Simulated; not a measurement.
# The substitutional impurity Ba_K in KF (Fm-3m) at charge 0, part 3 of 3

Aim: the structure, spin and electronic states of Ba_K in KF (Fm-3m) with charge 0. The model is a cell of 54 host atoms with 1 K taken out and 1 Ba put in.

Plane-wave PAW DFT, PBEsol and HSE06; relaxation and single points of a defect supercell.

So far. Step 4 (Single point on the relaxed structure): Under HSE06 at one point at (¼, ¼, ¼), the highest filled state is spin up, spread over 53 of 54 atoms, and the lowest empty one, 0.23 eV above it, is spin down, spread over 53 of 54 atoms.

### Step 4. Single point on the relaxed structure (continued)

Level of this step: plane-wave PAW DFT, HSE06; single point of a supercell; PAW set soft_1.

Valence density in the ac plane at fractional y = 0.667, through the centre, with atoms of K and Ba within 0.45 Å of it. It is the smooth field of the valence electrons, not physical close to the nuclei.

Ten even steps from '0' (0.0 e/Å³) to '9' (4.2 e/Å³), each cell a mean:
```
99510000037972000001699510000026
45310000002332000000135410000001
00000000000000000000000000000000
00000000000000000000000000000000
00000000000000000000000000000000
00000000121000000001210000000011
52000001477410000014774100000256
96200000389941000004899400000169
98410000037862000001478510000026
34200000001331000000023210000001
00000000000000000000000000000000
00000000000000000000000000000000
00000000000000000000000000000000
00000000111000000012210000000011
52000001366310000023222100000146
97300000389840000013112210000149
98510000148962000002221320000015
34310000002431000000122320000001
00000000000000000000001100000000
00000000000000000000000000000000
00000000000000000000000000000000
00000000111000000001100000000011
42000000366410000013542000000145
97200000279951000014997200000159
```
Columns run along a (11.3 Å), rows up along c (11.3 Å). Atoms in or near the plane, at fractional coordinates: K at (0.01, 0.99), K at (0.01, 0.33), K at (0.00, 0.67), K at (0.33, 0.00), K at (0.33, 0.33), K at (0.33, 0.67), K at (0.67, 0.99), Ba at (0.67, 0.33), K at (0.67, 0.67).

Electrostatic potential energy in the ac plane at fractional y = 0.667, through the centre, with atoms of K and Ba within 0.45 Å of it. With pseudopotentials it is smooth inside the atoms' cores, unlike the true potential.

Ten even steps from '_' (-42 eV) to '@' (8 eV), each cell a mean:
```
____--##@@@@@@@@%%==..__..++%%@@@@@@@@**::____::##@@@@@@@@@@**::
==--==##@@@@@@@@@@%%**====**%%@@@@@@@@@@##==--==##@@@@@@@@@@@@##
%%%%%%%%@@@@@@@@@@@@@@%%%%%%@@@@@@@@@@@@@@@@%%%%%%@@@@@@@@@@@@@@
@@@@@@@@@@@@@@@@@@@@@@@@@@@@@@@@@@@@@@@@@@@@@@@@@@@@@@@@@@@@@@@@
@@@@@@@@@@@@@@@@@@@@@@@@@@@@@@@@@@@@@@@@@@@@@@@@@@@@@@@@@@@@@@@@
%%@@@@@@@@@@@@%%##**##%%@@@@@@@@@@@@%%****##%%@@@@@@@@@@@@%%####
--**%%@@@@@@@@##==....==##@@@@@@@@@@##--....==%%@@@@@@@@%%**--..
__::**@@@@@@@@%%++______--##@@@@@@@@%%==______==%%@@@@@@@@**::__
____--##@@@@@@@@%%==..__::**@@@@@@@@@@##==..__::**@@@@@@@@%%**::
====++%%@@@@@@@@@@%%**++++##@@@@@@@@@@@@%%**++++##@@@@@@@@@@@@##
@@%%%%@@@@@@@@@@@@@@@@@@%%@@@@@@@@@@@@@@@@@@@@%%@@@@@@@@@@@@@@@@
@@@@@@@@@@@@@@@@@@@@@@@@@@@@@@@@@@@@@@@@@@@@@@@@@@@@@@@@@@@@@@@@
@@@@@@@@@@@@@@@@@@@@@@@@@@@@@@@@@@@@%%%%%%@@@@@@@@@@@@@@@@@@@@@@
%%@@@@@@@@@@@@%%####%%@@@@@@@@@@@@%%**====++##@@@@@@@@@@@@%%####
::++%%@@@@@@@@##==::::++%%@@@@@@@@%%==..____::**%%@@@@@@@@##--..
__..++%%@@@@@@%%==______==%%@@@@@@%%++..______..**%%@@@@@@##--__
____--##@@@@@@@@##--____::**@@@@@@@@%%==________==##@@@@@@@@**::
++==++##@@@@@@@@@@%%++====##%%@@@@@@@@%%++::....==##@@@@@@@@@@##
@@%%%%@@@@@@@@@@@@@@@@%%%%%%@@@@@@@@@@@@%%%%##**##%%@@@@@@@@@@@@
@@@@@@@@@@@@@@@@@@@@@@@@@@@@@@@@@@@@@@@@@@@@@@@@@@@@@@@@@@@@@@@@
@@@@@@@@@@@@@@@@@@@@@@@@@@@@@@@@@@@@@@@@@@@@@@@@@@@@@@@@@@@@@@@@
%%@@@@@@@@@@@@%%######%%@@@@@@@@@@@@%%####%%@@@@@@@@@@@@@@%%####
--**%%@@@@@@@@%%++::::==##@@@@@@@@@@##==::--**%%@@@@@@@@@@##==::
__..++%%@@@@@@%%++..____--##@@@@@@@@##--____..++%%@@@@@@@@##--__
```
Columns run along a (11.3 Å; values clipped at the 3rd and 97th percentile), rows up along c (11.3 Å). Atoms in or near the plane, at fractional coordinates: K at (0.01, 0.99), K at (0.01, 0.33), K at (0.00, 0.67), K at (0.33, 0.00), K at (0.33, 0.33), K at (0.33, 0.67), K at (0.67, 0.99), Ba at (0.67, 0.33), K at (0.67, 0.67).

From the caveats of place-levels on the HSE06 run of this state at one point at (¼, ¼, ¼), each cut to its opening words:

- charge 0 (1 μB): its alignment with the host at atomic sites is doubtful: the cell is too small to show whether the defect's potential has decayed: take a larger one
- charge 0 (1 μB): flagged: gap may close across zone
- charge 0 (1 μB): flagged: stability check not made

### Step 5. Summary of results

| Quantity | Value |
| --- | --- |
| charge | 0 |
| total moment | 1.00 μB, locked in the input |
| energy gained in the first finished relaxation of this state as set up | 0.64 eV, from the randomly displaced start |
| largest displacement from the ideal sites (HSE06) | 0.09 Å, counted against the far atoms |
| neighbours of Ba51 (HSE06) | F 2.57, F 2.57, F 2.57, F 2.57, F 2.57, F 2.57 Å |
| move of Ba51 off its site | 0.00 Å |
| highest filled state at the first k-point | spin up, spread over 53 of 54 atoms |
| lowest empty state at the first k-point | 0.23 eV above it, spin down, spread over 53 of 54 atoms |
| largest moment in an atom's sphere | 0.00 μB on Ba51, 0.0 Å from the centre; 7 or more others come within a tenth of that |

**Reading.** At charge 0 the cell relaxes by 0.64 eV from its start (a figure that depends in part on that start) in its first finished relaxation; after the last one (HSE06) atoms stand up to 0.09 Å from the ideal sites; at the first k-point the highest filled state is spread over 53 of 54 atoms and the lowest empty one lies 0.23 eV above it. place-levels (HSE06) holds charge 0 at 1 μB, and puts (+1/0) at 8.04 eV above the valence top, with a gap of 8.29 eV. The energy fell by 0.641 eV from the randomly displaced start; against the sites as typed, F34 ends farthest off, by 0.10 Å. Under HSE06, first to last step the energy falls by 0.002 eV; the largest move, 0.011 Å, is that of F44 and 1 other atom alike. Under HSE06 the spin or a carrier reads as spread out; as far as it is, those hyperfine couplings shrink as the cell grows and aren't those of a centre alone. Keep in mind: one k-point off the zone centre stands for the whole zone; spin–orbit coupling, which can matter with heavy atoms, is left out.

Measured cost of this study's runs, whether or not they are used above, on shared hosts:

| run | level | formula | atoms | charge | k-mesh | cutoff | hardware | runs | wall time |
| --- | --- | --- | --- | --- | --- | --- | --- | --- | --- |
| relaxation of atoms | PBEsol, spin-polarised | K26BaF27 | 54 | 0 | 1×1×1 | 420 eV | 4 threads of Arm Neoverse V1 | 1 | 1.7 min |
| relaxation of atoms | PBEsol | K26BaF27 | 54 | +1 | 1×1×1 | 420 eV | 4 threads of Arm Neoverse V1 | 1 | 49 s |
| write-host-input (post-processing) | – | KF | 2 | 0 | – | – | 4 threads of Arm Neoverse V1 | 3 | 0.51 to 2.2 s each |
| relaxation of atoms, from a saved state | HSE06, spin-polarised | K26BaF27 | 54 | 0 | 1×1×1 | 420 eV | 4 threads of Arm Neoverse V1 | 1 | 11 min |
| relaxation of atoms, from a saved state | HSE06 | K26BaF27 | 54 | +1 | 1×1×1 | 420 eV | 4 threads of Arm Neoverse V1 | 1 | 4.5 min |
| SCF and fields at the nuclei, from a saved state | HSE06, spin-polarised | K26BaF27 | 54 | 0 | 1×1×1 | 420 eV | 4 threads of Arm Neoverse V1 | 1 | 11 min |
| SCF, from a saved state | HSE06 | K26BaF27 | 54 | +1 | 1×1×1 | 420 eV | 4 threads of Arm Neoverse V1 | 1 | 4.6 min |
| SCF | HSE06 | KF; K | 1 to 54 | 0 | 1×1×1 to 8×8×8 | 420 eV | 4 threads of Arm Neoverse V1 | 3 | 8 s to 4.2 min each |
| place-levels (post-processing) | HSE06 | K26BaF27 | 54 | 0 | – | – | 4 threads of Arm Neoverse V1 | 1 | 0.2 s |
| cell relaxation | PBEsol | KF | 2 | 0 | 9×9×9 | 420 eV | 4 threads of Intel Xeon Platinum 8259CL at 2.50GHz (Skylake/Cascade Lake) | 1 | 5.4 s |
| DFPT phonons | PBEsol | KF | 2 | 0 | 8×8×8 | 420 eV | 4 threads of Intel Xeon Platinum 8259CL at 2.50GHz (Skylake/Cascade Lake) | 1 | 7.3 s |
| SCF | HSE06 | Ba | 1 | 0 | 7×7×7 | 420 eV | 4 threads of Arm Neoverse V2 | 1 | 13 s |
| relaxation of atoms | HSE06 | F | 2 | 0 | 1×1×1 | 420 eV | 4 threads of Arm Neoverse V1 | 1 | 18 s |

Each time is that of one step. Some steps read the files of earlier runs, which need not all be listed here.

[Logs are printed without paths, hosts, clocks, repeated set-up lines and the standing remarks that a program may print on its own settings, such as how far it seeks lower states.]

[Hosts, paths, dates, database ids (printed as entryN), source tags and the programs' standing remarks are cut or masked in the printed files.]

[A defect's name tells the site on which it was built; relaxed atoms can leave that site.]

[For some hosts the program warned that the k-mesh of the response run may be too coarse for force constants and the static dielectric constant; such warnings are not shown here.]
